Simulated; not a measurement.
## Cr (Chromium): parallel and opposed starts

A self-consistent run ends on one state, which hangs on the start. Several orders of Cr (Chromium) are therefore started and their energies compared.

Program: an electronic-structure code. Level of theory: PBE; plane-wave spin-polarised DFT, collinear, default PAW files, self-consistent single point. Results are calculated unless marked as measured.

**1. The starting structure**

Symmetry: Im-3m, No. 229, cubic system. Conventional cell: a = 2.884 Å, b = 2.884 Å, c = 2.884 Å, α = 90.00°, β = 90.00°, γ = 90.00°. Cr has 8 Cr at 2.50 Å nearest.

**2. Order 1, typed as ferro +**

The first start has every moment pointing the same way.

The input, input.yaml:

```yaml
crystal:
  lattice:
    - [-1.44195, 1.44195, 1.44195]
    - [1.44195, -1.44195, 1.44195]
    - [1.44195, 1.44195, -1.44195]
  atoms:
    - { symbol: Cr, position: [0.0, 0.0, 0.0], spin: 2.5 }
magnetization:
  spin_polarized: true
kpoints:
  mp_grid: { grid: [18, 18, 18] }
hamiltonian:
  xc: pbe
scf:
  occupations: { method: fermi_dirac, width: 0.1 }
  lower_state_search: "off"
checkpoint:
  write: ground.run
  compress: false
  write_wavefunctions: false
  write_every: 100000
output:
  write_density: true
  write_potential: true
  elf: true
  volumetric_format: npy
```

On the command line:

```console
> dft run input.yaml --threads 2 --pin off --max-ram 5120MiB --backend cpu --events-out ev --progress --plain --runs-dir out
```

Numbers of over 12 decimals in the logs are rounded to 6 here.

Output:

```text
Engine: dft, aarch64-unknown-linux-gnu
Pseudopotentials: kind: paw
Pseudopotential: Cr, paw, valence charge 14, recommended cutoff 420 eV (normal), Cr.paw
Functional definition: PBE
  parameter kappa = 0.804
  parameter beta = 0.066725
  exchange = pbe_x(kappa = kappa, mu = beta*pi^2/3)
  correlation = pbe_c(beta = beta)
Crystal: 1 atoms, lattice volume = 11.993 Å³
Basis set: ecut = 420 eV, 225 PW (Γ)
Bands: 13, of which v1, the nominal top of the filled ones, is band 7 counted from 1 (6 counted from 0)
Symmetry: 48 space group operations
Space group: Im-3m (ITA 229), of the structure as read, at distance tolerance 2.3e-5 Å
Magnetic group: BNS 229.140 (UNI 1642), of the structure as read, at distance tolerance 2.3e-5 Å
k-points: 195 of 5832
Non-local potential: Cr, projectors of the file, l = 0: 3, l = 1: 2, l = 2: 3, l = 3: 1
PAW form: soft (Blöchl's): semilocal exchange-correlation on the pseudo side does not see the compensation charge
PAW one-centre angular grid: Cr, 590 points (default); XC on 64 Gauss nodes
Initial density: superposition of atomic densities (chi_scale 0.1, normalization cell)
Starting moments: Σ|m| = 2.5 μB on 1 of 1 site
Initial wavefunctions: pseudopotential atomic-orbital guess
Functional: x = pbe(κ = 0.804, μ = 0.219515), c = pbe(β = 0.066725)
SCF iter   1: F=—  HF=-3378.372462 eV  |F-HF|=—  |Δ(HF+E_count)|=         —  Δρ=2.99e-1 (↑2.99e-1 ↓1.02e-1)  dr2=5.80e0  dr2_m=3.88e0  M=0.610 μB ∫|m|=0.631 μB  β_m=0.30  ethr=3.10e-3  ⟨swp⟩=4.0  Hψ=24034  notcnv=0
preconditioner: auto → none  [metal: Δε(μ)=0.016 eV  Ē_g=11.706 eV  σ=0.100 eV  W_gap=0.04  n_scr=0 (ndim 8)  ℏωp=26.3 eV  f_vac=0.000  D(μ)=1.01/eV (n_scr^D=12)]
SCF iter   2: F=—  HF=-3377.208363 eV  |F-HF|=—  |Δ(HF+E_count)|=    1.16e0  Δρ=1.36e-1 (↑1.36e-1 ↓1.20e-1)  dr2=1.68e-1  dr2_m=1.74e0  M=0.662 μB ∫|m|=0.669 μB  β_m=0.30  ethr=3.10e-3  ⟨swp⟩=2.0  Hψ=13087  notcnv=0  defer=184
SCF iter   3: F=—  HF=-3377.372245 eV  |F-HF|=—  |Δ(HF+E_count)|=   1.64e-1  Δρ=1.04e-1 (↑1.03e-1 ↓1.04e-1)  dr2=3.36e-2  dr2_m=1.16e0  M=0.506 μB ∫|m|=0.520 μB  β_m=0.30  ethr=1.20e-3  ⟨swp⟩=1.8  Hψ=7520  notcnv=0  defer=132
SCF iter   4: F=—  HF=-3377.493662 eV  |F-HF|=—  |Δ(HF+E_count)|=   1.21e-1  Δρ=8.43e-2 (↑8.34e-2 ↓8.43e-2)  dr2=5.25e-4  dr2_m=7.72e-1  M=0.384 μB ∫|m|=0.403 μB  β_m=0.30  ethr=2.40e-4  ⟨swp⟩=2.6  Hψ=9260  notcnv=0  defer=132
SCF iter   5: F=—  HF=-3377.581835 eV  |F-HF|=—  |Δ(HF+E_count)|=   8.82e-2  Δρ=6.83e-2 (↑6.83e-2 ↓6.70e-2)  dr2=3.50e-4  dr2_m=5.03e-1  M=0.297 μB ∫|m|=0.318 μB  β_m=0.30  ethr=3.75e-6  ⟨swp⟩=2.0  Hψ=7501  notcnv=0  defer=131
SCF iter   6: F=—  HF=-3377.638374 eV  |F-HF|=—  |Δ(HF+E_count)|=   5.65e-2  Δρ=5.44e-2 (↑5.29e-2 ↓5.44e-2)  dr2=2.87e-4  dr2_m=3.16e-1  M=0.238 μB ∫|m|=0.259 μB  β_m=0.30  ethr=2.50e-6  ⟨swp⟩=1.8  Hψ=7494  notcnv=0  defer=131
SCF iter   7: F=—  HF=-3377.673576 eV  |F-HF|=—  |Δ(HF+E_count)|=   3.52e-2  Δρ=4.28e-2 (↑4.28e-2 ↓4.23e-2)  dr2=3.37e-5  dr2_m=1.99e-1  M=0.193 μB ∫|m|=0.212 μB  β_m=0.30  ethr=2.05e-6  ⟨swp⟩=2.2  Hψ=7627  notcnv=0  defer=125
Mixer restart at iter 7: flushing history
spin-set hold released at iteration 7 (site moments contracting): the magnetisation degrees of freedom join the quasi-Newton model from the next iteration; the mixer history was flushed
SCF iter   8: F=—  HF=-3377.695580 eV  |F-HF|=—  |Δ(HF+E_count)|=   2.20e-2  Δρ=3.39e-2 (↑3.39e-2 ↓3.34e-2)  dr2=3.23e-5  dr2_m=1.25e-1  M=0.158 μB ∫|m|=0.176 μB  β_m=0.57  ethr=2.41e-7  ⟨swp⟩=2.0  Hψ=8075  notcnv=0  defer=125
SCF iter   9: F=—  HF=-3377.733026 eV  |F-HF|=—  |Δ(HF+E_count)|=   3.74e-2  Δρ=6.19e-3 (↑5.26e-3 ↓6.19e-3)  dr2=8.93e-5  dr2_m=3.60e-3  M=0.031 μB ∫|m|=0.039 μB  β_m=0.82  ethr=2.31e-7  ⟨swp⟩=2.7  Hψ=9619  notcnv=0  defer=119
SCF iter  10: F=—  HF=-3377.734542 eV  |F-HF|=—  |Δ(HF+E_count)|=   1.52e-3  Δρ=1.52e-3 (↑1.52e-3 ↓6.28e-4)  dr2=3.57e-4  dr2_m=3.53e-5  M=0.003 μB ∫|m|=0.006 μB  β_m=0.69  ethr=2.31e-7  ⟨swp⟩=2.0  Hψ=8902  notcnv=0  defer=89
SCF iter  11: F=—  HF=-3377.734467 eV  |F-HF|=—  |Δ(HF+E_count)|=   7.50e-5  Δρ=6.76e-4 (↑3.01e-4 ↓6.76e-4)  dr2=4.79e-5  dr2_m=1.53e-5  M=0.002 μB ∫|m|=0.005 μB  β_m=0.70  ethr=2.31e-7  ⟨swp⟩=2.0  Hψ=8113  notcnv=0  defer=89
SCF iter  12: F=—  HF=-3377.734489 eV  |F-HF|=—  |Δ(HF+E_count)|=   2.16e-5  Δρ=1.05e-4 (↑9.23e-5 ↓1.05e-4)  dr2=7.85e-7  dr2_m=8.28e-7  M=0.000 μB ∫|m|=0.001 μB  β_m=0.85  ethr=2.31e-7  ⟨swp⟩=2.6  Hψ=7260  notcnv=0  defer=89
iter 13 did not close the SCF: its close was put off for a magnetic moment that had not settled (scf_convergence_deferred on its scf_iter line)
SCF iter  13: F=-3377.734491 eV  HF=-3377.734491 eV  |F-HF|=4.62e-8  |Δ(HF+E_count)|=   2.26e-6  Δρ=2.02e-5 (↑1.56e-5 ↓2.02e-5)  dr2=9.03e-9  dr2_m=3.34e-8  M=0.000 μB ∫|m|=0.000 μB  β_m=0.93  ethr=7.14e-10  ⟨swp⟩=2.1  Hψ=16428  notcnv=0
iter 14 did not close the SCF: its close was put off for a magnetic moment that had not settled (scf_convergence_deferred on its scf_iter line)
SCF iter  14: F=-3377.734491 eV  HF=-3377.734491 eV  |F-HF|=1.39e-10  |Δ(HF+E_count)|=   7.84e-8  Δρ=2.04e-6 (↑1.75e-6 ↓2.04e-6)  dr2=3.53e-10  dr2_m=2.82e-10  M=0.000 μB ∫|m|=0.000 μB  β_m=0.96  ethr=6.45e-11  ⟨swp⟩=1.0  Hψ=14450  notcnv=0
SCF iter  15: F=-3377.734491 eV  HF=-3377.734491 eV  |F-HF|=2.73e-12  |Δ(HF+E_count)|=  6.36e-10  Δρ=2.83e-7 (↑1.76e-7 ↓2.83e-7)  dr2=4.04e-12  dr2_m=4.41e-12  M=0.000 μB ∫|m|=0.000 μB  ethr=2.52e-12  ⟨swp⟩=1.0  Hψ=14379  notcnv=0
WARN: the starting moments were not kept: the SCF closed with an absolute magnetisation of 1.8e-6 μB, where they sum to 2.5 μB in size (1 site). That is at most 0.1 of that sum. Measured as dr2_m measures the in/out step, that magnetisation stands 9.8e-13 eV from none, at or under the dr2_threshold of 1.0e-7 eV: it is no larger than a step whose dr2_m would equal this threshold. The system may hold no moment; this SC [...]
SCF 1 converged in 15 iterations: F = -3377.734491 eV  dr2 = 4.04e-12
  greatest PAW one-centre occupation: 1.000 electrons in one spin orbital (limit 2), on the Cr atom at site 0 (counted from 0), in its partial waves of l = 0
SCF converged after 15 iterations
Magnetization: 0.0000 μB (7.0000 up, 7.0000 down)
Absolute magnetization: 0.0000 μB (∫|ρ↑−ρ↓|, with the PAW one-centre terms)
Spin contamination: 0.0000 ħ² per cell (⟨S²⟩ above its minimum at these occupations)
Per-site moments (μB) at R_I (Å): [(-5.2527114662719e-8, 1.030231)]
Free energy (F): -3377.734491 eV
Harris-Foulkes:  -3377.734491 eV  (|F-HF|=2.73e-12)
Internal energy: -3377.707905 eV  (E = F + TS)
E sigma→0 (E₀):  -3377.721198 eV
Entropy (-TS):   -0.026586 eV (-26.586 meV/atom)
Fermi energy:    18.610961 eV
--- Per-component energies (eV) ---
  E_band       = -155.613992
  E_kinetic    = 342.348308
  E_local      = -1207.101388  (includes V_loc(G=0)·N_el)
  E_nonlocal   = 78.085917
  E_hartree    = 524.046493
  E_xc         = -139.893538
  E_vxc        = -178.469133  (∫ρ·V_xc dr)
  E_paw        = -1194.425058  (= ΣΔE_a)
  E_vpaw       = -238.571165  (= ΣTr[D̂ρ^β])
  E_aug_tail   = 0.000391  (compensation charges beyond the density's cutoff)
  E_ewald      = -1780.769030
  E_smearing   = -0.026586  (= −TS)
  E_closure    = -0.000000  (closes the sum)
  Σ components = -3377.734491   (vs F -3377.734491, Δ=0.00e0)
--- Band table (eV; the first three rows and the last of 390) ---
  k-point 0 ↑: bands = [... 3 lower, -24.1101, 10.8470, 17.7469, 17.7469, 17.7469, 19.7169, 19.7169, 40.5954, ... 2 higher]
  k-point 1 ↑: bands = [... 3 lower, -24.1102, 10.9783, 17.6969, 17.7390, 17.8349, 19.6607, 19.7206, 40.2249, ... 2 higher]
  k-point 2 ↑: bands = [... 3 lower, -24.1106, 11.3620, 17.5552, 17.7012, 18.0930, 19.5283, 19.7329, 39.2135, ... 2 higher]
  k-point 194 ↓: bands = [... 3 lower, -24.6759, 14.5059, 14.5059, 20.9510, 20.9510, 20.9510, 28.8456, 28.8456, ... 2 higher]
```

Elapsed: 3.1 s, on 2 threads of Arm Neoverse V2, shared host; peak memory 0.29 GiB; 5.5 s of CPU time.

Reading the cycles: dr2 is the Hartree energy of the density residual (eV), the measure of convergence; HF is the Harris–Foulkes estimate of the energy, which meets the free energy F at convergence.

The site moment vanishes on all atoms.

The run ends non-magnetic by the rule used here (no moment over 0.15 μB; the largest is 0.000).

Valence density in the ac plane of the conventional cell at fractional y = 0.000, with atoms of Cr within 0.2 Å of it. It is the smooth field of the valence electrons, not physical close to the nuclei.

Values in e/Å³, 14 rows by 14 columns, each cell a mean:
```
18 14  7  3  1  0  0  0  0  0  1  3  9 15
10  8  4  2  1  0  0  0  0  0  1  2  5  9
 4  3  2  1  0  0  0  0  0  0  0  1  2  3
 1  1  1  0  0  0  0  0  0  0  0  0  1  1
 0  0  0  0  0  0  0  0  0  0  0  0  0  0
 0  0  0  0  0  0  0  0  0  0  0  0  0  0
 0  0  0  0  0  0  0  0  0  0  0  0  0  0
 0  0  0  0  0  0  0  0  0  0  0  0  0  0
 0  0  0  0  0  0  0  0  0  0  0  0  0  0
 1  1  1  0  0  0  0  0  0  0  0  0  1  1
 3  2  1  1  0  0  0  0  0  0  0  1  2  3
 9  7  4  1  1  0  0  0  0  0  1  2  4  7
16 13  7  2  1  0  0  0  0  0  1  3  8 14
21 16  9  3  1  0  0  0  0  0  1  4 10 18
```
Columns run along a (2.9 Å), rows up along c (2.9 Å), edges of the conventional cell, whose origin can differ from the input's. Atoms in or near the plane, at fractional coordinates: Cr at (0.00, 0.00).

ELF in the ac plane of the conventional cell at fractional y = 0.000, with atoms of Cr within 0.2 Å of it. It is the smooth field of the valence electrons, not physical close to the nuclei.

Values, 14 rows by 14 columns, each cell a mean:
```
0.91 0.87 0.73 0.43 0.18 0.17 0.31 0.39 0.28 0.15 0.21 0.51 0.77 0.88
0.80 0.75 0.61 0.35 0.19 0.22 0.36 0.43 0.33 0.20 0.19 0.40 0.64 0.77
0.54 0.50 0.39 0.24 0.21 0.30 0.42 0.47 0.40 0.27 0.19 0.26 0.40 0.51
0.22 0.22 0.20 0.21 0.28 0.38 0.45 0.48 0.45 0.37 0.25 0.19 0.19 0.21
0.13 0.16 0.21 0.30 0.38 0.43 0.45 0.45 0.45 0.43 0.37 0.27 0.20 0.15
0.25 0.29 0.34 0.42 0.45 0.45 0.43 0.41 0.43 0.45 0.45 0.40 0.33 0.28
0.37 0.40 0.44 0.47 0.47 0.44 0.41 0.39 0.41 0.45 0.48 0.47 0.43 0.39
0.29 0.32 0.38 0.44 0.46 0.45 0.42 0.41 0.43 0.45 0.45 0.42 0.36 0.31
0.14 0.17 0.23 0.32 0.40 0.44 0.45 0.44 0.45 0.43 0.38 0.30 0.22 0.17
0.17 0.17 0.17 0.21 0.31 0.40 0.46 0.47 0.45 0.38 0.28 0.21 0.19 0.18
0.46 0.41 0.31 0.21 0.21 0.32 0.44 0.47 0.42 0.30 0.21 0.24 0.35 0.43
0.77 0.72 0.57 0.31 0.17 0.23 0.38 0.44 0.34 0.21 0.20 0.39 0.61 0.73
0.90 0.85 0.72 0.41 0.17 0.17 0.32 0.40 0.29 0.16 0.22 0.50 0.75 0.87
0.94 0.90 0.77 0.46 0.17 0.14 0.29 0.37 0.25 0.13 0.22 0.54 0.80 0.91
```
Columns run along a (2.9 Å), rows up along c (2.9 Å), edges of the conventional cell, whose origin can differ from the input's. Atoms in or near the plane, at fractional coordinates: Cr at (0.00, 0.00).

**3. Start 2: antiferro q=(1/2,1/2,1/2) +−**

Wavevectors q are in fractions of the reciprocal vectors of the first cell as typed.

Now an order with opposed moments, at the same cutoff and smearing.

The cell is doubled to 2 atoms to hold this order.

input.yaml, the sections that differ from step 2:

```yaml
crystal:
  lattice:
    - [-2.8839, 2.8839, 2.8839]
    - [0.0, 0.0, 2.8839]
    - [0.0, 2.8839, 0.0]
  atoms:
    - { symbol: Cr, position: [0.0, 0.0, 0.0], spin: 2.5 }
    - { symbol: Cr, position: [0.5, 0.0, 0.0], spin: -2.5 }
kpoints:
  mp_grid: { grid: [9, 18, 18] }
# magnetization, hamiltonian, scf, checkpoint: as in step 2
# output: removed
```

Output:

```text
[...]
Crystal: 2 atoms, lattice volume = 23.985 Å³
Basis set: ecut = 420 eV, 461 PW (Γ)
Bands: 21, of which v1, the nominal top of the filled ones, is band 14 counted from 1 (13 counted from 0)
[... 1 set-up line as in the run before ...]
[...]
k-points: 110 of 2916
[...]
Starting moments: Σ|m| = 5 μB on 2 of 2 sites
Starting magnetic order: antiferromagnet; a translation exchanges its spin sublattices: spin-degenerate at every k-point
[...]
SCF iter   1: F=—  HF=-6757.960540 eV  |F-HF|=—  |Δ(HF+E_count)|=         —  Δρ=1.64e-1 (↑1.64e-1 ↓1.64e-1)  dr2=1.05e1  dr2_m=3.02e0  M=0.000 μB ∫|m|=2.880 μB  β_m=0.30  ethr=3.10e-3  ⟨swp⟩=4.0  Hψ=7939  notcnv=0
[...]
SCF iter  15: F=-6755.505348 eV  HF=-6755.505348 eV  |F-HF|=1.67e-9  |Δ(HF+E_count)|=   3.24e-7  Δρ=5.26e-6 (↑5.26e-6 ↓5.26e-6)  dr2=1.47e-10  dr2_m=6.03e-9  M=0.000 μB ∫|m|=2.370 μB  ethr=4.31e-11  ⟨swp⟩=3.0  Hψ=4943  notcnv=0
SCF 1 converged in 15 iterations: F = -6755.505348 eV  dr2 = 1.47e-10
[...]
SCF converged after 15 iterations
Magnetization: 0.0000 μB (14.0000 up, 14.0000 down)
Absolute magnetization: 2.3702 μB (∫|ρ↑−ρ↓|, with the PAW one-centre terms)
[...]
Per-site moments (μB) at R_I (Å): [(1.105469, 1.030231), (-1.105469, 1.030231)]
Free energy (F): -6755.505348 eV
[...]
Internal energy: -6755.477376 eV  (E = F + TS)
E sigma→0 (E₀):  -6755.491362 eV
Entropy (-TS):   -0.027972 eV (-13.986 meV/atom)
Fermi energy:    18.591754 eV
[...]
```

Wall time 2.9 s (2 threads); peak memory 0.33 GiB.

Site moment by atom:

| atom | site moment (μB) |
| --- | --- |
| Cr1 | 1.11 |
| Cr2 | -1.11 |

The run ends antiferromagnetic, with moments up to 1.11 μB, 18.2 meV an atom below the first run in free energy.

**4. Run 3 (antiferro q=(0,0,1/2) +−)**

A self-consistent run from these starting moments shows which magnetic state they lead to.

This order needs a doubled cell of 2 atoms.

This run holds the same structure in another cell (a 4.995 → 2.498 Å, b 2.884 → 2.498 Å, c 2.884 → 4.995 Å, α 90.0 → 109.5°, β 54.7 → 109.5°, γ 54.7 → 109.5°).

input.yaml, the sections that differ from step 3:

```yaml
crystal:
  lattice:
    - [-1.44195, 1.44195, 1.44195]
    - [1.44195, -1.44195, 1.44195]
    - [2.8839, 2.8839, -2.8839]
  atoms:
    - { symbol: Cr, position: [0.0, 0.0, 0.0], spin: 2.5 }
    - { symbol: Cr, position: [0.0, 0.0, 0.5], spin: -2.5 }
kpoints:
  mp_grid: { grid: [18, 18, 9] }
# magnetization, hamiltonian, scf, checkpoint: as in step 3
```

Output:

```text
[...]
Crystal: 2 atoms, lattice volume = 23.985 Å³
Basis set: ecut = 420 eV, 459 PW (Γ)
Bands: 21, of which v1, the nominal top of the filled ones, is band 14 counted from 1 (13 counted from 0)
Symmetry: 8 space group operations
[...]
k-points: 455 of 2916
[...]
Starting moments: Σ|m| = 5 μB on 2 of 2 sites
[...]
Magnetization: 0.0000 μB (14.0000 up, 14.0000 down)
Absolute magnetization: 0.0000 μB (∫|ρ↑−ρ↓|, with the PAW one-centre terms)
[...]
Per-site moments (μB) at R_I (Å): [(1.9060874420944306e-6, 1.030231), (-1.9060874420944306e-6, 1.030231)]
Free energy (F): -6755.468982 eV
[...]
Internal energy: -6755.415810 eV  (E = F + TS)
E sigma→0 (E₀):  -6755.442396 eV
Entropy (-TS):   -0.053171 eV (-26.586 meV/atom)
Fermi energy:    18.610958 eV
[...]
[key lines of the parts left out:]
SCF converged after 21 iterations
```

Elapsed: 11 s, on 2 threads; peak memory 0.52 GiB; 22 s of CPU time.

The site moment vanishes on all atoms.

The run ends non-magnetic by the rule used here (no moment over 0.15 μB; the largest is 0.000).

**5. Energies of the orders**

Lowest of the starts tried; no proof of the ground state; «order kept» is no where a typed moment turned over or fell under 0.15 μB. Ranking, by row:

| typed order | final state | order kept | energy over the lowest (meV an atom) | energy (meV a magnetic atom) | largest moment (μB) | net moment (μB a cell) | atoms |
| --- | --- | --- | --- | --- | --- | --- | --- |
| antiferro q=(1/2,1/2,1/2) +- | antiferromagnetic | yes | 0 | 0 | 1.105 | 0 | 2 |
| antiferro q=(0,0,1/2) +- | non-magnetic | no | 18.18 | 18.18 | 0 | 0 | 2 |
| ferro + | non-magnetic | no | 18.18 | 18.18 | 0 | 0 | 1 |

**6. What came out**

| Property | Result |
| --- | --- |
| lowest state found | antiferromagnetic (typed antiferro q=(1/2,1/2,1/2) +−) |
| largest site moment in that state | 1.11 μB |
| net moment a cell in that state | 0 μB |
| next state | non-magnetic, 18.2 meV a magnetic atom higher |

**Reading.** Of the runs that finished, the antiferromagnetic state from the start «antiferro q=(1/2,1/2,1/2) +−» lies lowest, with moments up to 1.11 μB, 18 meV a magnetic atom below the next, a non-magnetic state. That difference is the free energy gained by forming the moments at this smearing; at zero width it is larger. 2 of 3 starts lost or turned typed moments, so their energies belong to the state reached, not the one typed. These are free energies at a smearing of 0.1 eV; extrapolated to zero width the step to the next state is 24.5 meV a magnetic atom.

What this leaves open: Only free energies at a smearing of 0.1 eV are compared; with states at the Fermi level the differences shift at zero width. Only 2 distinct collinear end states were compared; further patterns, canted and longer-period orders are not in the ranking. The cell is a database entry; whether it is the phase that this substance takes at low temperature was not checked, so the results belong to this structure alone. The program's own search for lower states was off in the run that this rests on.

[Logs and program files are shortened in this print: banners, set-up blocks, solver, clock and traceback lines can be left out without a mark of their own.]

[Logs are printed without paths, hosts, clocks, repeated set-up lines and the standing remarks that a program may print on its own settings, such as how far it seeks lower states.]

[Hosts, paths, dates, database ids (printed as entryN), source tags and the programs' standing remarks are cut or masked in the printed files.]

[Where a cell is said to come from a database of computed structures, the database is the Materials Project.]
